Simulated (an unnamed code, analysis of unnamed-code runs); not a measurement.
**MgH2 (P4_2/mnm): V_H, q = 0**

Wanted: the geometry of V_H at charge 0 in MgH2 (P4_2/mnm), and the states that it brings. We take a cell of 72 host atoms with 1 H taken out.

Main program and level: unnamed code; plane-wave PAW DFT, PBE; relaxation and single points of a defect supercell.

### 1. Set-up

The cell holds 71 atoms: 24 Mg and 47 H. Its edges and angles: a = 9.032 Å, b = 9.032 Å, c = 9.039 Å, α = 90.0°, β = 90.0°, γ = 90.0°. It derives from MgH2 (space group P4_2/mnm). Nearest the centre at fractional (0.402, 0.598, 0.500): Mg25 at 1.94 Å, Mg67 at 1.96 Å, Mg61 at 1.96 Å, H47 at 2.50 Å, H70 at 2.76 Å, H64 at 2.76 Å, H9 at 2.76 Å, H15 at 2.76 Å.

Coordinates:

```xyz
71
Lattice="9.0325 0.0000 0.0000 0.0000 9.0325 0.0000 0.0000 0.0000 9.0391" Properties=species:S:1:pos:R:3 pbc="T T T"
Mg    2.2581    2.2581    1.5065
Mg    0.0000    0.0000    0.0000
H     3.1418    3.1418    0.0000
H     3.6326    0.8836    1.5065
H     1.3745    1.3745    0.0000
H     0.8836    3.6326    1.5065
Mg    2.2581    2.2581    4.5196
Mg    0.0000    0.0000    3.0130
H     3.1418    3.1418    3.0130
H     3.6326    0.8836    4.5196
H     1.3745    1.3745    3.0130
H     0.8836    3.6326    4.5196
Mg    2.2581    2.2581    7.5326
Mg    0.0000    0.0000    6.0261
H     3.1418    3.1418    6.0261
H     3.6326    0.8836    7.5326
H     1.3745    1.3745    6.0261
H     0.8836    3.6326    7.5326
Mg    2.2581    6.7744    1.5065
Mg    0.0000    4.5162    0.0000
H     3.1418    7.6580    0.0000
H     3.6326    5.3999    1.5065
H     1.3745    5.8907    0.0000
H     0.8836    8.1489    1.5065
Mg    2.2581    6.7744    4.5196
Mg    0.0000    4.5162    3.0130
H     3.1418    7.6580    3.0130
H     1.3745    5.8907    3.0130
H     0.8836    8.1489    4.5196
Mg    2.2581    6.7744    7.5326
Mg    0.0000    4.5162    6.0261
H     3.1418    7.6580    6.0261
H     3.6326    5.3999    7.5326
H     1.3745    5.8907    6.0261
H     0.8836    8.1489    7.5326
Mg    6.7744    2.2581    1.5065
Mg    4.5162    0.0000    0.0000
H     7.6580    3.1418    0.0000
H     8.1489    0.8836    1.5065
H     5.8907    1.3745    0.0000
H     5.3999    3.6326    1.5065
Mg    6.7744    2.2581    4.5196
Mg    4.5162    0.0000    3.0130
H     7.6580    3.1418    3.0130
H     8.1489    0.8836    4.5196
H     5.8907    1.3745    3.0130
H     5.3999    3.6326    4.5196
Mg    6.7744    2.2581    7.5326
Mg    4.5162    0.0000    6.0261
H     7.6580    3.1418    6.0261
H     8.1489    0.8836    7.5326
H     5.8907    1.3745    6.0261
H     5.3999    3.6326    7.5326
Mg    6.7744    6.7744    1.5065
Mg    4.5162    4.5162    0.0000
H     7.6580    7.6580    0.0000
H     8.1489    5.3999    1.5065
H     5.8907    5.8907    0.0000
H     5.3999    8.1489    1.5065
Mg    6.7744    6.7744    4.5196
Mg    4.5162    4.5162    3.0130
H     7.6580    7.6580    3.0130
H     8.1489    5.3999    4.5196
H     5.8907    5.8907    3.0130
H     5.3999    8.1489    4.5196
Mg    6.7744    6.7744    7.5326
Mg    4.5162    4.5162    6.0261
H     7.6580    7.6580    6.0261
H     8.1489    5.3999    7.5326
H     5.8907    5.8907    6.0261
H     5.3999    8.1489    7.5326
```

Screening for the image-charge correction: ε∞ = (4.16, 4.16, 4.21), ε0 = (11.89, 11.89, 8.50), from a response run on this crystal (DFPT, PBEsol) at that run's own cell.

The cell's shortest repeat is 9.0 Å.

The run is spin-polarised, with the moment locked to 1 μB.

### 2. Relaxing the atoms, PBE

Random displacements of about 0.05 Å break the site symmetry at the start, so that the relaxation can reach a distorted minimum if there is one. Forces are taken at the zone centre alone. The electron count is odd, so at least one spin is unpaired; this run locks the moment at 1 μB.

q0_M1.relax_smeared/input.yaml reads:

```yaml
crystal:
  lattice:
    - [4.51624632, 0.0, 0.0]
    - [0.0, 4.51624632, 0.0]
    - [0.0, 0.0, 3.01304723]
  atoms:
    - { symbol: Mg, position: [0.5, 0.5, 0.5] }
    - { symbol: Mg, position: [0.0, 0.0, 0.0] }
    - { symbol: H, position: [0.69565655, 0.69565655, 0.0] }
    - { symbol: H, position: [0.80434345, 0.19565655, 0.5] }
    - { symbol: H, position: [0.30434345, 0.30434345, 0.0] }
    - { symbol: H, position: [0.19565655, 0.80434345, 0.5] }
  supercell: [2, 2, 3]
  defects: [{ vacancy: 27 }]
basis:
  ecutwfc: 420
  xc_grid: 2
hamiltonian:
  xc: pbe
kpoints:
  mp_grid: { grid: [1, 1, 1] }
magnetization:
  spin_polarized: true
  initial_magnetization: 1
  spin_locking: { lock_magnetization: hard }
scf:
  occupations: { method: fermi_dirac, width: 0.01 }
  max_iter: 60
output:
  forces: true
  charged_corrections: { epsilon: [4.16, 4.16, 4.21], static_epsilon: [11.89, 11.89, 8.5] }
relax:
  f_tol: 0.01
  max_steps: 80
  random_displacement: { amplitude: 0.05, seed: 8 }
checkpoint:
  write: "../q0_M1.relax_smeared.run"
  compress: false
  write_wavefunctions: true
  write_every: 100000
```

Launch:

```console
> dft run input.yaml --threads 4 --pin off --max-ram 7536MiB --backend cpu --events-out ev --progress --plain --runs-dir out
```

Numbers of over 12 decimals in the logs are rounded to 6 here.

The log of the run:

```text
[... repeated set-up lines and file paths are left out, and long positions are rounded to six places ...]
Engine: dft, x86_64-unknown-linux-gnu
Pseudopotentials: kind: paw
Pseudopotential: Mg, paw, valence charge 10, recommended cutoff 420 eV (normal), Mg.paw
Pseudopotential: H, paw, valence charge 1, recommended cutoff 420 eV (normal), H.paw
Functional definition: PBE
  parameter kappa = 0.804
  parameter beta = 0.066725
  exchange = pbe_x(kappa = kappa, mu = beta*pi^2/3)
  correlation = pbe_c(beta = beta)
Crystal: 71 atoms, lattice volume = 737.467 Å³
Basis set: ecut = 420 eV, 14371 PW (Γ), exchange–correlation on 128×128×128 points (8 copies of the dense FFT grid, shifted against one another)
Bands: 215, of which v1, the nominal top of the filled ones, is band 144 counted from 1 (143 counted from 0)
Symmetry: 1 space group operations
k-points: 1
Non-local potential: Mg, projectors of the file, l = 0: 3, l = 1: 2, l = 2: 1
Non-local potential: H, projectors of the file, l = 0: 2, l = 1: 1
PAW form: soft (Blöchl's): semilocal exchange-correlation on the pseudo side does not see the compensation charge
PAW one-centre angular grid: Mg, 110 points (default); XC on 64 Gauss nodes
PAW one-centre angular grid: H, 110 points (default); XC on 64 Gauss nodes
Initial density: superposition of atomic densities (chi_scale 0.1, normalization cell, long waves kept (reshape's long-wave potential 0.02 eV rms))
Starting moments: Σ|m| = 1 μB on 71 of 71 sites
Initial wavefunctions: pseudopotential atomic-orbital guess
Functional: x = pbe(κ = 0.804, μ = 0.219515), c = pbe(β = 0.066725)
SCF iter   1: F=—  HF=-46943.287370 eV  |F-HF|=—  |Δ(HF+E_count)|=         —  Δρ=4.19e-2 (↑4.17e-2 ↓4.19e-2)  dr2=4.62e1  dr2_m=4.72e-2  M=1.000 μB ∫|m|=1.025 μB  β_m=0.30  ethr=3.10e-3  ⟨swp⟩=6.0  Hψ=1922  notcnv=0  defer=30
preconditioner: auto → Resta (q_TF=auto, 2.331 Å⁻¹)  ε∞=2.6  [insulator: Δε(μ)=1.294 eV  Ē_g=10.482 eV  σ=0.010 eV  W_gap=1.00  n_scr=170 (ndim 8)  ℏωp=13.3 eV  f_vac=0.000  D(μ)=0.00/eV (n_scr^D=0)  ε∞_Penn≈2.6]
spin=Collinear: Resta preconditioning applied to the charge; magnetization (m = ρ↑ − ρ↓) channel mixes plain (no charge-response kernel on spin).
SCF iter   2: F=—  HF=-46934.820905 eV  |F-HF|=—  |Δ(HF+E_count)|=    8.47e0  Δρ=2.85e-2 (↑2.82e-2 ↓2.85e-2)  dr2=2.23e1  dr2_m=2.84e-2  M=1.000 μB ∫|m|=1.029 μB  β_m=0.64  ethr=3.10e-3  ⟨swp⟩=2.0  Hψ=547  notcnv=0  defer=129
SCF iter   3: F=—  HF=-46927.473137 eV  |F-HF|=—  |Δ(HF+E_count)|=    7.35e0  Δρ=2.86e-3 (↑2.86e-3 ↓2.78e-3)  dr2=1.02e-1  dr2_m=6.31e-4  M=1.000 μB ∫|m|=1.059 μB  β_m=0.76  ethr=3.10e-3  ⟨swp⟩=4.0  Hψ=511  notcnv=0  defer=129
SCF iter   4: F=—  HF=-46927.573442 eV  |F-HF|=—  |Δ(HF+E_count)|=   1.00e-1  Δρ=6.75e-4 (↑6.75e-4 ↓6.61e-4)  dr2=7.76e-3  dr2_m=2.13e-5  M=1.000 μB ∫|m|=1.064 μB  β_m=0.84  ethr=3.56e-5  ⟨swp⟩=3.5  Hψ=619  notcnv=0  defer=126
SCF iter   5: F=—  HF=-46927.583839 eV  |F-HF|=—  |Δ(HF+E_count)|=   1.04e-2  Δρ=7.23e-5 (↑6.78e-5 ↓7.23e-5)  dr2=1.75e-4  dr2_m=1.19e-6  M=1.000 μB ∫|m|=1.066 μB  β_m=0.90  ethr=2.70e-6  ⟨swp⟩=4.0  Hψ=586  notcnv=0  defer=126
SCF iter   6: F=—  HF=-46927.584539 eV  |F-HF|=—  |Δ(HF+E_count)|=   6.99e-4  Δρ=2.34e-5 (↑2.34e-5 ↓2.29e-5)  dr2=2.14e-5  dr2_m=1.23e-7  M=1.000 μB ∫|m|=1.066 μB  β_m=0.95  ethr=6.09e-8  ⟨swp⟩=2.0  Hψ=626  notcnv=0  defer=126
SCF iter   7: F=-46927.584561 eV  HF=-46927.584561 eV  |F-HF|=1.42e-8  |Δ(HF+E_count)|=   2.21e-5  Δρ=4.77e-6 (↑4.77e-6 ↓4.41e-6)  dr2=6.68e-7  dr2_m=2.22e-9  M=1.000 μB ∫|m|=1.066 μB  ethr=8.71e-10  ⟨swp⟩=2.0  Hψ=1278  notcnv=0
SCF 1 converged in 7 iterations: F = -46927.584561 eV  dr2 = 6.68e-7
  greatest PAW one-centre occupation: 1.000 electrons in one spin orbital (limit 2), on the Mg atom at site 60 (counted from 0), in its partial waves of l = 0
relax step   1: F+E_penalty+E_count = -46927.58456063 eV  Δ(F+E_penalty+E_count) = +0.000e0 eV  max|allowed force component| = 4.460e-1 eV/Å  Δτ_max = 0.0000 Å  (7 SCF iters, dr2 threshold 2.50e-6 eV, accepted)
[... the SCF cycles and remarks between the steps are left out from here to the last step ...]
relax step   2: F+E_penalty+E_count = -46927.67659869 eV  Δ(F+E_penalty+E_count) = -9.204e-2 eV  max|allowed force component| = 4.113e-1 eV/Å  Δτ_max = 0.1358 Å  (5 SCF iters, dr2 threshold 1.24e-5 eV, accepted)
relax step   3: F+E_penalty+E_count = -46927.94575109 eV  Δ(F+E_penalty+E_count) = -2.692e-1 eV  max|allowed force component| = 1.801e-2 eV/Å  Δτ_max = 0.0907 Å  (5 SCF iters, dr2 threshold 1.06e-5 eV, accepted)
relax step   4: F+E_penalty+E_count = -46927.94575147 eV  Δ(F+E_penalty+E_count) = -3.743e-7 eV  max|allowed force component| = 1.799e-2 eV/Å  Δτ_max = 0.0000 Å  (3 SCF iters, accepted)
SCF iter   1: F=—  HF=-46927.946517 eV  |F-HF|=—  |Δ(HF+E_count)|=         —  Δρ=2.55e-4 (↑2.55e-4 ↓2.52e-4)  dr2=1.41e-3  dr2_m=2.08e-6  M=1.000 μB ∫|m|=1.066 μB  β_m=0.30  ethr=6.72e-6  ⟨swp⟩=6.0  Hψ=1025  notcnv=0  defer=127
SCF iter   2: F=—  HF=-46927.946367 eV  |F-HF|=—  |Δ(HF+E_count)|=   1.50e-4  Δρ=1.81e-4 (↑1.81e-4 ↓1.80e-4)  dr2=7.25e-4  dr2_m=1.15e-6  M=1.000 μB ∫|m|=1.066 μB  β_m=0.65  ethr=4.90e-7  ⟨swp⟩=1.0  Hψ=496  notcnv=0  defer=127
SCF iter   3: F=—  HF=-46927.946237 eV  |F-HF|=—  |Δ(HF+E_count)|=   1.29e-4  Δρ=1.04e-5 (↑1.04e-5 ↓1.03e-5)  dr2=3.38e-6  dr2_m=1.75e-8  M=1.000 μB ∫|m|=1.066 μB  β_m=0.82  ethr=2.53e-7  ⟨swp⟩=2.0  Hψ=525  notcnv=0  defer=127
SCF iter   4: F=—  HF=-46927.946663 eV  |F-HF|=—  |Δ(HF+E_count)|=   4.25e-4  Δρ=2.68e-6 (↑2.60e-6 ↓2.68e-6)  dr2=2.56e-7  dr2_m=9.49e-10  M=1.000 μB ∫|m|=1.066 μB  β_m=0.91  ethr=1.18e-9  ⟨swp⟩=2.0  Hψ=539  notcnv=0  defer=127
SCF iter   5: F=-46927.946663 eV  HF=-46927.946663 eV  |F-HF|=6.02e-9  |Δ(HF+E_count)|=   1.36e-7  Δρ=4.66e-7 (↑4.66e-7 ↓4.62e-7)  dr2=5.79e-9  dr2_m=3.77e-11  M=1.000 μB ∫|m|=1.066 μB  ethr=3.48e-11  ⟨swp⟩=3.0  Hψ=1012  notcnv=0
SCF 5 converged in 5 iterations: F = -46927.946663 eV  dr2 = 5.79e-9
relax step   5: F+E_penalty+E_count = -46927.94666270 eV  Δ(F+E_penalty+E_count) = -9.112e-4 eV  max|allowed force component| = 1.385e-3 eV/Å  Δτ_max = 0.0083 Å  (5 SCF iters, accepted)
NSCF: frozen V_eff on 1 k-points
the band table was solved once a step of the walk had ended and its energy, with any forces and stress, was formed, with the checks that follow a solve (1952 applications of the Hamiltonian). They found nothing against the state; [...]
SCF converged after 5 iterations
Magnetization: 1.0000 μB (144.0000 up, 143.0000 down)
Absolute magnetization: 1.0653 μB (∫|ρ↑−ρ↓|, with the PAW one-centre terms)
Spin contamination: 0.0022 ħ² per cell (⟨S²⟩ above its minimum at these occupations)
Per-site moments (μB) at R_I (Å): [(0.000933469, 0.802288), (0.000395402, 0.801366), (0.00205979, 0.804341), [... 68 left out ...]
Free energy (F): -46927.946663 eV
Harris-Foulkes:  -46927.946663 eV  (|F-HF|=6.02e-9)
Internal energy: -46927.946663 eV  (E = F + TS)
E sigma→0 (E₀):  -46927.946663 eV
Fermi energy:    4.749531 (↑ 5.337550, ↓ 3.395321) eV
--- Per-component energies (eV) ---
  E_band       = -9029.788762
  E_kinetic    = 2485.109418
  E_local      = -41458.332642  (includes V_loc(G=0)·N_el)
  E_nonlocal   = 2350.156154
  E_hartree    = 14876.180376
  E_xc         = -1132.109328
  E_vxc        = -1461.014086  (∫ρ·V_xc dr)
  E_paw        = -7039.537812  (= ΣΔE_a)
  E_vpaw       = -698.006268  (= ΣTr[D̂ρ^β])
  E_aug_tail   = -0.062196  (compensation charges beyond the density's cutoff)
  E_ewald      = -17009.350632
  E_smearing   = -0.000000  (= −TS)
  E_closure    = -0.000000  (closes the sum)
  Σ components = -46927.946663   (vs F -46927.946663, Δ=0.00e0)
--- Forces (eV/Å), atoms counted from 1 ---
  atom   1  Mg    -0.00043177     0.00005354     0.00021380
  atom   2  Mg     0.00087812    -0.00095051    -0.00027778
  [... 12 atoms left out ...]
  atom  15  H     -0.00051547     0.00012188    -0.00033845
  [... 9 atoms left out ...]
  atom  25  Mg     0.00031290    -0.00081962    -0.00002664
  [... 1 atom left out ...]
  atom  27  H      0.00011896     0.00014473    -0.00064198
  atom  28  H      0.00006866    -0.00025673    -0.00011969
  [... 3 atoms left out ...]
  atom  32  H      0.00016353     0.00029390     0.00066987
  [... 1 atom left out ...]
  atom  34  H     -0.00025894    -0.00021600     0.00040549
  [... 12 atoms left out ...]
  atom  47  H     -0.00138518     0.00052935    -0.00004923
  [... 13 atoms left out ...]
  atom  61  Mg    -0.00019955     0.00002862    -0.00067365
  [... 2 atoms left out ...]
  atom  64  H     -0.00000093     0.00019374    -0.00033372
  [... 2 atoms left out ...]
  atom  67  Mg    -0.00079523     0.00064661     0.00077102
  [... 4 atoms left out ...]
  max |Σ_I F_I| component: 3.75e-5 eV/Å
--- Band table (eV) ---
  k-point 0 ↑: bands = ["-71.8877", "-71.8532", "-71.8521", "-71.8107", [... 207 left out ...] "13.5365", "13.5398", "13.6537", "13.8399"]
  k-point 0 ↓: bands = ["-71.8680", "-71.8327", "-71.8317", "-71.8075", [... 207 left out ...] "13.5598", "13.5875", "13.7012", "13.8664"]
--- Relaxed structure (5 steps of the walk, 5 accepted, 0 SCFs on fresh bases) ---
  F+E_penalty+E_count = -46927.94666270 eV   max|allowed force component| = 1.385e-3 eV/Å
  atoms:
    - { symbol: Mg, position: [0.248888, 0.249756, 0.166277] }
    - { symbol: Mg, position: [-0.000144, -0.000265, -0.000274] }
    [... 12 atoms left out ...]
    - { symbol: H, position: [0.346204, 0.348779, 0.666842] }
    [... 9 atoms left out ...]
    - { symbol: Mg, position: [0.249228, 0.750414, 0.499711] }
    [... 1 atom left out ...]
    - { symbol: H, position: [0.347930, 0.847091, 0.333505] }
    - { symbol: H, position: [0.152519, 0.651716, 0.333487] }
    [... 3 atoms left out ...]
    - { symbol: H, position: [0.347917, 0.847082, 0.665929] }
    [... 1 atom left out ...]
    - { symbol: H, position: [0.152541, 0.651693, 0.665910] }
    [... 12 atoms left out ...]
    - { symbol: H, position: [0.595622, 0.404092, 0.499697] }
    [... 13 atoms left out ...]
    - { symbol: Mg, position: [0.499835, 0.499789, 0.331242] }
    [... 2 atoms left out ...]
    - { symbol: H, position: [0.650802, 0.653463, 0.332614] }
    [... 2 atoms left out ...]
    - { symbol: Mg, position: [0.499886, 0.499741, 0.668188] }
    [... 4 atoms left out ...]
```

Run time: 22 s. Hardware: 4 threads of Intel Xeon Platinum 8375C at 2.90GHz (Ice Lake), shared host; peak memory 1.4 GiB.

Step by step:

```csv
step,energy less that of the first step (eV),largest force component (eV/Å)
1,0.0000,0.4460
2,-0.0920,0.4113
3,-0.3612,0.0180
4,-0.3612,0.0180
5,-0.3621,0.0014
```

The atoms that moved most (Å, from the sites as typed, ahead of the random displacement, the mean shift of all atoms taken out):

| atom | dx | dy | dz | length |
| --- | --- | --- | --- | --- |
| H47 | -0.014 | 0.015 | 0.000 | 0.021 |
| Mg67 | 0.005 | -0.005 | 0.016 | 0.018 |
| Mg61 | 0.004 | -0.004 | -0.016 | 0.017 |
| H65 | 0.005 | 0.016 | 0.000 | 0.016 |
| H12 | -0.015 | -0.005 | 0.000 | 0.016 |
| Mg7 | 0.000 | 0.013 | 0.000 | 0.013 |
| Mg60 | -0.013 | 0.001 | 0.000 | 0.013 |
| H9 | -0.010 | 0.007 | -0.004 | 0.012 |

The largest force component ends at 0.0014 eV/Å, within the tolerance of 0.01 eV/Å. The energy fell by 0.36 eV, counted from the randomly displaced start.

Neighbours of the ideal centre at the end:

```
atom  distance (Å)
Mg25         1.951
Mg67         1.969
Mg61         1.972
 H47         2.473
 H32         2.749
 H34         2.751
 H70         2.751
 H27         2.752
 H64         2.754
 H28         2.755
 H15         2.755
  H9         2.758
```

[end of part 1 of 2]

[Logs are printed without paths, hosts, clocks, repeated set-up lines and the standing remarks that a program may print on its own settings, such as how far it seeks lower states.]

[Hosts, paths, dates, database ids (printed as entryN), source tags and the programs' standing remarks are cut or masked in the printed files.]

[A defect's name tells the site on which it was built; relaxed atoms can leave that site.]

[For some hosts the program warned that the k-mesh of the response run may be too coarse for force constants and the static dielectric constant; such warnings are not shown here.]
